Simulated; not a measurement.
# KZnF3 after a short run at 300 K: spectral function in the small cell's zone, part 3 of 3

How much of the parent's band structure survives atomic motion in KZnF3 after a short run at 300 K?

DFT, PBEsol, plane-wave PAW, default files, scalar-relativistic.

So far. Step 2 (Dynamics at 300 K): Mean square displacement at the end: Zn 0.0070 Å², K 0.0099 Å², F 0.034 Å².

**3. Effective bands (continued)**

Valence density in the ac plane at fractional y = 0.475, with atoms of Zn and K and F within 0.2 Å of it. It is the smooth field of the valence electrons, not physical close to the nuclei.

Ten steps, logarithmic in the rise over the least value, from '_' (0 e/Å³) to '@' (29 e/Å³), each cell a mean:
```
%%==..________::==++++==::________::##@@
==::__________::==++==--..______..::++**
..____________..::::::..____..::::::::::
__________________________::==++==::..__
________________________..==**##++::____
________________________::++####==..____
......________________..::==++++::______
----::..__________..::::::::--::____..::
++++--..________::==**==::....____..--==
++++--..______..==%%@@**::________::==++
++==::________::++%%%%==..________::==++
==--..____....::--++==::__________::--==
::..__..::--::::::::..____________..::::
____..--++**==::..______________________
____::++####++::________________________
__..--**##**--..________________________
__..::====--..______......______________
::::..::....____..::----::..________....
**==::..______..::==++++--..______..::++
@@++::________::==++++++--..______::++@@
```
Columns run along a (7.0 Å), rows up along c (7.0 Å). Atoms in or near the plane, at fractional coordinates: Zn at (0.51, 0.50), Zn at (0.98, 0.98), K at (0.50, 0.00), K at (0.00, 0.50), F at (0.23, 0.25), F at (0.75, 0.74).

The spectra weight each projected shell by its atomic cross section (Dirac–Hartree–Slater) and angular factor, for unpolarised light with the analyser at 45° from the beam. Broadening, on top of any smearing of the DOS itself: a Gaussian of 0.15 eV and a Lorentzian of 0.1 eV plus 0.03 times the binding energy (full widths), Fermi edge at 300 K. Curves are cut 10 eV under the photon energy, above any shell that the free atom's threshold puts out of reach, or at the lower edge of the window: 9.3 eV at 21.2 eV, 25.7 eV at 40.8 eV, 28.2 eV at 400 eV, 28.2 eV at 1486.7 eV and 28.2 eV at 5950 eV. A star in tables and legends marks shells that hold the states left over by the projection (0.5 % of the filled ones), a stand-in for orbitals that the files don't project on. Dipole terms alone, which is rough above 3 keV; no background, satellites or final-state effects.

Share of each shell in the spectrum's area (%), by photon energy:

```tsv
shell	21.2 eV	40.8 eV	400 eV	1486.7 eV	5950 eV
F 2s	0.0	3.2	13.2	24.7	36.2
F 2p	89.4	71.0	14.6	8.2	3.3
K 3s	0.0	0.0	3.3	10.6	29.0
K 3p	0.0	3.1	11.2	16.6	14.9
Zn 4s	0.0	0.0	0.1	0.6	2.2
Zn 3d	10.5	22.7	57.6	39.3	14.3
```

Cross sections used, in Mb an electron:

```tsv
shell	21.2 eV	40.8 eV	400 eV	1486.7 eV	5950 eV
F 2s	-	0.25	0.030	0.0014	3.0e-5
F 2p	2.0	1.6	0.0097	1.3e-4	6.9e-7
K 3s	-	-	0.024	0.0019	7.7e-5
K 3p	-	0.19	0.023	8.2e-4	9.9e-6
Zn 4s	0.018	0.047	0.0038	4.0e-4	2.2e-5
Zn 3d	0.39	0.76	0.066	0.0011	5.4e-6
```

**4. The host crystal**

System of this step: KZnF3. It takes space group Pm-3m (No. 221, cubic). The conventional cell has a = 4.050 Å, b = 4.050 Å, c = 4.050 Å, α = 90.00°, β = 90.00°, γ = 90.00°. Nearest to Zn lie 6 F at 2.02 Å. Nearest to K lie 12 F at 2.86 Å. Nearest to F lie 2 Zn at 2.02 Å and 4 K at 2.86 Å. Farther neighbours and most contacts between anions are not listed.

The perfect host is the reference for the supercell.

Contents of input.yaml:

```yaml
crystal:
  lattice:
    - [4.05, 0.0, 0.0]
    - [0.0, 4.05, 0.0]
    - [0.0, 0.0, 4.05]
  atoms:
    - { symbol: Zn, position: [0.5, 0.5, 0.5] }
    - { symbol: K, position: [0.0, 0.0, 0.0] }
    - { symbol: F, position: [0.5, 0.0, 0.5] }
    - { symbol: F, position: [0.0, 0.5, 0.5] }
    - { symbol: F, position: [0.5, 0.5, 0.0] }
kpoints:
  mp_grid: { grid: [8, 8, 8] }
  band_path:
    path:
      - [[0.0, 0.0, 0.0], [0.0, 0.5, 0.0], [0.5, 0.5, 0.0], [0.0, 0.0, 0.0], [0.5, 0.5, 0.5], [0.0, 0.5, 0.0]]
      - [[0.5, 0.5, 0.5], [0.5, 0.5, 0.0]]
    npoints: 11
scf:
  occupations: { method: fermi_dirac, width: 0.02 }
  n_extra_bands: 12
hamiltonian:
  xc: pbesol
  pseudopotentials: { kind: paw }
output:
  forces: true
  stress: true
  dos:
    projected: true
    de: 0.05
    e_range: [-30, 12]
    nscf_kmesh: { grid: [10, 10, 10] }
  fatbands: true
```

The run is started by

```
$ dft run input.yaml --threads 4 --pin off --max-ram 10240MiB --backend cpu --events-out ev --progress --plain --runs-dir out
```

Numbers of over 12 decimals in the logs are rounded to 6 here.

Output:

```text
[...]
Crystal: 5 atoms, lattice volume = 66.430 Å³
Basis set: ecut = 420 eV, 1309 PW (Γ), exchange–correlation on 60×60×60 points (8 copies of the dense FFT grid, shifted against one another)
Bands: 33, of which v1, the nominal top of the filled ones, is band 21 counted from 1 (20 counted from 0)
Symmetry: 48 space group operations
[...]
k-points: 35 of 512
[...]
SCF iter   1: F=—  HF=-7202.679742 eV  |F-HF|=—  |Δ(HF+E_count)|=         —  Δρ=1.45e-2  dr2=8.76e-2  ethr=1.77e-3  ⟨swp⟩=6.0  Hψ=5735  notcnv=0  defer=18
[...]
SCF iter   7: F=-7202.652698 eV  HF=-7202.652698 eV  |F-HF|=9.70e-9  |Δ(HF+E_count)|=   7.63e-7  Δρ=4.51e-6  dr2=1.68e-8  ethr=2.38e-10  ⟨swp⟩=8.5  Hψ=5725  notcnv=0
SCF 1 converged in 7 iterations: F = -7202.652698 eV  dr2 = 1.68e-8
[...]
SCF converged after 7 iterations
Free energy (F): -7202.652698 eV
[...]
Internal energy: -7202.652698 eV  (E = F + TS)
E sigma→0 (E₀):  -7202.652698 eV
Fermi energy:    5.979090 eV
[...]
--- Stress (GPa, compression-positive) ---
        0.140295       0.000000       0.000000
        0.000000       0.140295       0.000000
        0.000000       0.000000       0.140295
  P = ⅓ Tr σ = 0.1403 GPa (1.403 kbar)
--- Band table (eV; the first three rows and the last of 35) ---
  k-point 0: bands = [... 17 lower, 2.0591, 2.2673, 2.2673, 2.2673, 7.8046, 12.7308, 12.7308, 13.3946, ... 8 higher]
  k-point 1: bands = [... 17 lower, 2.0809, 2.2456, 2.2749, 2.2749, 8.1191, 12.8606, 12.8626, 13.5429, ... 8 higher]
  k-point 2: bands = [... 17 lower, 2.1031, 2.2937, 2.3171, 2.3171, 8.9423, 12.9561, 13.1920, 14.1293, ... 8 higher]
  k-point 34: bands = [... 17 lower, 2.6442, 2.6442, 4.0922, 4.0922, 12.4303, 12.4303, 12.4303, 14.2705, ... 8 higher]
```

Elapsed: 3.4 s, on 4 threads of AMD EPYC 7B13 (Zen 3), shared host; peak memory 0.47 GiB; 12 s of CPU time.

Numbers from this step:

```
free energy                  : -7202.6527 eV
Fermi energy                 : 5.979 eV
symmetry operations          : 48
pressure                     : 0.1403 GPa
gap on the k-mesh            : 3.712 eV
gap on the path              : 3.712 eV
least direct gap on the path : 5.537 eV
valence top on path          : 0 eV
```

Electronic bands along the path, in eV, zero at the valence-band maximum; v1 is the highest filled band, c1 the lowest empty one:

```tsv
point	v4	v3	v2	v1	c1
Γ	-2.03	-1.82	-1.82	-1.82	3.71
0.45 of the way	-1.99	-1.82	-1.79	-1.79	4.67
X	-2.00	-1.68	-1.68	-1.61	6.51
0.45 of the way	-1.90	-1.73	-1.65	-0.75	6.99
M	-1.78	-1.78	-1.47	0.00	7.99
0.45 of the way	-1.87	-1.80	-1.79	-0.89	5.98
Γ	-2.03	-1.82	-1.82	-1.82	3.71
0.45 of the way	-2.00	-1.79	-1.18	-1.18	5.98
R	-1.45	-1.45	0.00	0.00	8.34
0.55 of the way	-1.72	-1.61	-1.26	-0.61	7.32
X	-2.00	-1.68	-1.68	-1.61	6.51
jump to R	-1.45	-1.45	0.00	0.00	8.34
0.55 of the way	-1.70	-1.46	-1.11	0.00	8.11
M	-1.78	-1.78	-1.47	0.00	7.99
```

Of the projections kept (Zn s, Zn d, K s, K p, F s, F p, not projected), the largest for each band there; the rest of the weight can lie on other orbitals:

```tsv
point	v4	v3	v2	v1	c1
Γ	F p 1.00	F p 0.99	F p 0.99	F p 0.99	Zn s 0.47
X	F p 0.99	F p 0.77	F p 0.77	Zn d 0.57	Zn s 0.73
M	F p 0.75	F p 0.75	F p 1.00	F p 0.59	Zn s 0.66
Γ	F p 1.00	F p 0.99	F p 0.99	F p 0.99	Zn s 0.47
R	F p 1.00	F p 1.00	F p 0.59	F p 0.59	not projected 1.00
X	F p 0.99	F p 0.77	F p 0.77	Zn d 0.57	Zn s 0.73
```

The spectra weight each projected shell by its atomic cross section (Dirac–Hartree–Slater) and angular factor, for linear light with the analyser at 10° from the polarisation. Broadening, on top of any smearing of the DOS itself: a Gaussian of 0.6 eV and a Lorentzian of 0.1 eV plus 0.05 times the binding energy (full widths), Fermi edge at 300 K. Curves are cut 10 eV under the photon energy, above any shell that the free atom's threshold puts out of reach, or at the lower edge of the window: 9.4 eV at 21.2 eV, 25.8 eV at 40.8 eV, 28.1 eV at 1486.7 eV, 28.1 eV at 5950 eV and 28.1 eV at 8047.8 eV. Dipole terms alone, which is rough above 3 keV; no background, satellites or final-state effects.

Share of each shell in the spectrum's area (%), by photon energy:

```tsv
shell	21.2 eV	40.8 eV	1486.7 eV	5950 eV	8047.8 eV
Zn 4s	0.0	0.1	0.8	2.7	3.3
Zn 3d	7.6	9.4	31.3	7.4	4.8
K 3s	0.0	0.0	13.5	34.0	38.2
K 3p	0.0	2.5	15.5	8.6	6.8
F 2s	0.0	5.7	33.8	45.7	45.6
F 2p	92.3	82.4	5.0	1.3	0.9
```

At this level the gap is 3.71 eV on the path.

**5. Another try**

In this try the input is made faulty on purpose, to show what that does.

This step: DFT, PBEsol, plane-wave PAW, default files, scalar-relativistic; changed: crystal.atoms[16].position = [0.29292921, 0.48528541, 0.31541689], scf.max_iter = 80.

System of this step: KZnF3. The cell holds 20 atoms: 4 Zn, 4 K and 12 F. Its edges and angles: a = 7.015 Å, b = 7.015 Å, c = 7.015 Å, α = 109.5°, β = 109.5°, γ = 109.5°. It derives from KZnF3. How the cell was made: md; 300 K.

Contents of input.yaml:

```yaml
crystal:
  lattice:
    - [4.05, -4.05, -4.05]
    - [-4.05, 4.05, -4.05]
    - [4.05, 4.05, 4.05]
  atoms:
    - { symbol: Zn, position: [0.5053868321, 0.5028468491, 0.504109537] }
    - { symbol: Zn, position: [-0.005478412, -0.021506593, 0.4980315869] }
    - { symbol: Zn, position: [-0.0187730028, 0.4792528587, -0.0154202357] }
    - { symbol: Zn, position: [0.5049200731, -0.0023501363, 0.0122700288] }
    - { symbol: K, position: [0.5039348302, 0.4851561953, -0.0003561688] }
    - { symbol: K, position: [0.0006228263, 0.0081032434, 0.0058189214] }
    - { symbol: K, position: [0.0007848623, 0.474599017, 0.5007119776] }
    - { symbol: K, position: [0.4866476584, -0.0242903348, 0.4871209223] }
    - { symbol: F, position: [0.4877127033, 0.2310495441, 0.2457514139] }
    - { symbol: F, position: [-0.0363633036, 0.7214394063, 0.2262565124] }
    - { symbol: F, position: [0.0152829432, 0.2405550959, 0.7354989051] }
    - { symbol: F, position: [0.4771040518, 0.7218058846, 0.7601641511] }
    - { symbol: F, position: [0.2312008173, 0.4852854057, 0.2536884948] }
    - { symbol: F, position: [0.7661072569, -0.0190197577, 0.2367459759] }
    - { symbol: F, position: [0.747211477, 0.4978483322, 0.7398208141] }
    - { symbol: F, position: [0.2322783564, -0.0415230246, 0.743105021] }
    - { symbol: F, position: [0.29292921, 0.48528541, 0.31541689] }
    - { symbol: F, position: [0.2617938896, 0.2376155865, 0.5056849613] }
    - { symbol: F, position: [0.2404647389, 0.7402516476, 0.0324897713] }
    - { symbol: F, position: [0.7193535646, 0.2465832307, -0.0196957383] }
kpoints:
  mp_grid: { grid: [4, 4, 4] }
scf:
  occupations: { method: fermi_dirac, width: 0.02 }
  n_extra_bands: 16
  max_iter: 80
hamiltonian:
  xc: pbesol
  pseudopotentials: { kind: paw }
output:
  forces: true
  stress: true
  eigenstates:
    kpoints:
      - [0.0, 0.0, 0.0]
      - [-0.25, 0.25, 0.25]
      - [-0.5, 0.5, 0.5]
      - [-0.25, 0.25, -0.25]
      - [0.0, 0.0, -0.25]
      - [0.0, 0.0, 0.5]
      # [... 6 more points ...]
      - [-0.5, 0.25, -0.25]
      - [-0.25, -0.25, 0.25]
    e_range: [-9.0, 7.0]
    unfold: { supercell_matrix: [[1, -1, -1], [-1, 1, -1], [1, 1, 1]] }
```

Output:

```text
[...]
Crystal: 20 atoms, lattice volume = 265.720 Å³
Basis set: ecut = 420 eV, 5233 PW (Γ), exchange–correlation on 96×96×96 points (8 copies of the dense FFT grid, shifted against one another)
Bands: 100, of which v1, the nominal top of the filled ones, is band 84 counted from 1 (83 counted from 0)
Symmetry: 1 space group operations
[...]
k-points: 36 of 64 (time reversal used)
[...]
SCF iter   1: F=—  HF=-30178.510792 eV  |F-HF|=—  |Δ(HF+E_count)|=         —  Δρ=1.50e0  dr2=9.35e3  ethr=1.77e-3  ⟨swp⟩=27.7  Hψ=51153  notcnv=0  defer=241
[...]
SCF iter  17: F=-28533.964944 eV  HF=-28533.964944 eV  |F-HF|=2.00e-9  |Δ(HF+E_count)|=   2.73e-8  Δρ=4.60e-6  dr2=2.50e-8  ethr=5.95e-11  ⟨swp⟩=23.2  Hψ=29726  notcnv=0
SCF 1 converged in 17 iterations: F = -28533.964944 eV  dr2 = 2.50e-8
[...]
SCF converged after 17 iterations
Free energy (F): -28533.964944 eV
[...]
Internal energy: -28533.964943 eV  (E = F + TS)
E sigma→0 (E₀):  -28533.964944 eV
Entropy (-TS):   -0.000001 eV (-0.000 meV/atom)
Fermi energy:    8.897060 eV
[...]
--- Forces (eV/Å), atoms counted from 1 ---
  atom   1  Zn    13.45398102    -0.16569371    -3.04770152
  atom   2  Zn     0.16568383    -0.41916540     1.12519964
  atom   3  Zn    -2.08116480    -0.11473775     0.03768097
  atom   4  Zn    -0.14326126    -0.53028275     0.52073431
  atom   5  K     -0.27611173    -0.35219843    -0.44015378
  atom   6  K      0.07076805    -0.90734361     0.73903542
  atom   7  K     -0.11849268     0.79503234     0.54739723
  atom   8  K     -0.14922471     0.82092912    -0.57014245
  atom   9  F     -0.12201259    -0.42051098     0.10485491
  atom  10  F      0.55391659    -0.38623320    -0.16087842
  atom  11  F      0.16266354     1.43737812     0.05637547
  atom  12  F     -0.22568940     0.58467544     0.06674187
  atom  13  F  -1823.15093252     0.28889083    -0.53977819
  atom  14  F     -1.02973716     0.38812349    -0.28319078
  atom  15  F      0.71391874    -0.22427818     0.10458410
  atom  16  F      0.34082022    -0.01321571    -0.11277573
  atom  17  F   1811.38800112    -0.08304504     2.12478047
  atom  18  F     -0.21382693    -0.14701873     0.29974869
  atom  19  F      0.25350850    -0.20015292    -0.63579437
  atom  20  F      0.40695982    -0.35117956     0.06336582
  max |Σ_I F_I| component: 2.32e-4 eV/Å
--- Stress (GPa, compression-positive) ---
      567.958299       0.024158      -1.514752
        0.024148       7.056129      -0.102270
       -1.514674      -0.102270       3.774223
  P = ⅓ Tr σ = 192.9296 GPa (1929.296 kbar)
--- Band table (eV; the first three rows and the last of 36) ---
  k-point 0: bands = [... 80 lower, 4.5259, 6.0561, 6.1347, 7.7949, 9.6353, 11.2116, 11.4076, 11.7561, ... 12 higher]
  k-point 1: bands = [... 80 lower, 4.2985, 6.0638, 6.1493, 8.0649, 9.6025, 10.9038, 11.3464, 11.6770, ... 12 higher]
  k-point 2: bands = [... 80 lower, 3.8676, 6.0735, 6.1526, 8.4182, 9.5352, 10.4812, 11.2359, 11.6939, ... 12 higher]
  k-point 35: bands = [... 80 lower, 4.3908, 6.0144, 6.1117, 8.6345, 10.0026, 10.2927, 10.9228, 11.2231, ... 12 higher]
```

It took 1.9 min on 4 threads; peak memory 1.3 GiB.

Residual by cycle:

cycle, log10 residual and a bar from the least value:
```
        1        4.0 ############################
        2        4.8 ##############################
        4        2.5 ########################
        5        2.2 ########################
        7        0.8 ####################
        8        0.1 ###################
       10       -0.9 ################
       11       -1.9 ##############
       13       -3.8 #########
       14       -4.7 #######
       16       -6.4 ###
       17       -7.6
```

The SCF loop closed, but a setting was changed on purpose, so the numbers serve as a test and not as the result.

The fault put into the input: atoms that overlap (crystal.atoms[16].position = [0.29292921, 0.48528541, 0.31541689]).

Side by side:

```tsv
quantity	this run	sound run	difference
free energy (eV)	-28533.96	-28810.13	276
energy at zero smearing (eV)	-28533.96	-28810.13	276
Fermi energy (eV)	8.8971	5.9077	2.99
pressure (GPa)	192.93	0.57892	192
gap on the k-mesh (eV)	0.37411	3.6609	-3.29
```

The two runs differ clearly in the pressure: 193 GPa against 0.579 GPa.

**6. Outcome**

| Item | Value |
| --- | --- |
| least gap of the main run, on its meshes and path | 3.66 eV |
| valence top among the solved points | 0.00 eV, weight 0.45 at (0.50, 0.50, 0.00) of the small cell's zone |
| conduction bottom among the solved points | 3.66 eV, weight 0.95 at (0.00, 0.00, 0.00) of the small cell's zone |
| weight of the stored levels near the edges (6 eV each way at most) held by levels of under half a state | 57 %, in 29.7 levels a point |
| strongest listed peak within 13 eV of the zero, at 1486.7 eV | 10.4 eV binding, mostly K 3p |
| strongest listed peak within 13 eV of the zero, at 21.2 eV | 2.0 eV binding, mostly F 2p |
| Zn 3d centre of the filled part | -3.43 eV (10.0 states an atom) |

In words: In KZnF3 after a short run at 300 K, 9 % of the unfolded weight of the stored levels near the edges (6 eV each way at most) lies in levels of weight 0.8 or more, which follow one band of the small cell, and 57 % in levels under 0.5 (counting the strongest levels, 40 or so a point); close or degenerate levels can share a band's weight without a visible splitting, and the cell has a gap of 3.66 eV. At 21.2 eV the valence spectrum has its highest listed peaks within 8.85 eV at 2.0 eV (F 2p) and 4.3 eV (F 2p). At 1486.7 eV the valence spectrum has its highest listed peaks within 13 eV at 2.0 eV (Zn 3d), 4.0 eV (Zn 3d), 5.3 eV (Zn 3d) and 10.4 eV (K 3p). The shell named is the one with most of the intensity, cross sections included, not always the one with most states there. In the main run, from 1486.7 eV towards hard X-rays the K 3s share grows by 18 points, as its cross section falls more slowly with photon energy than those of the shells it gains on. The spectra rest on a 4×4×4 mesh, so closely spaced maxima can be ripples of the mesh. Semilocal Kohn–Sham gaps are too small. Point labels of the unfolded spectra are those of the small cell's ideal zone; band tables of other cells use their own zones, and a strained cell shifts the points a little. One cell of 20 atoms and one direction of each star were sampled; over many such cells the split levels would merge into broadened bands.

[Logs are printed without paths, hosts, clocks, repeated set-up lines and the standing remarks that a program may print on its own settings, such as how far it seeks lower states.]

[Hosts, paths, dates, database ids (printed as entryN), source tags and the programs' standing remarks are cut or masked in the printed files.]

[Maps of the electrostatic potential energy from the program leave out the sawtooth potential of an applied field or a dipole correction, so their vacuum need not be flat; work functions include it.]
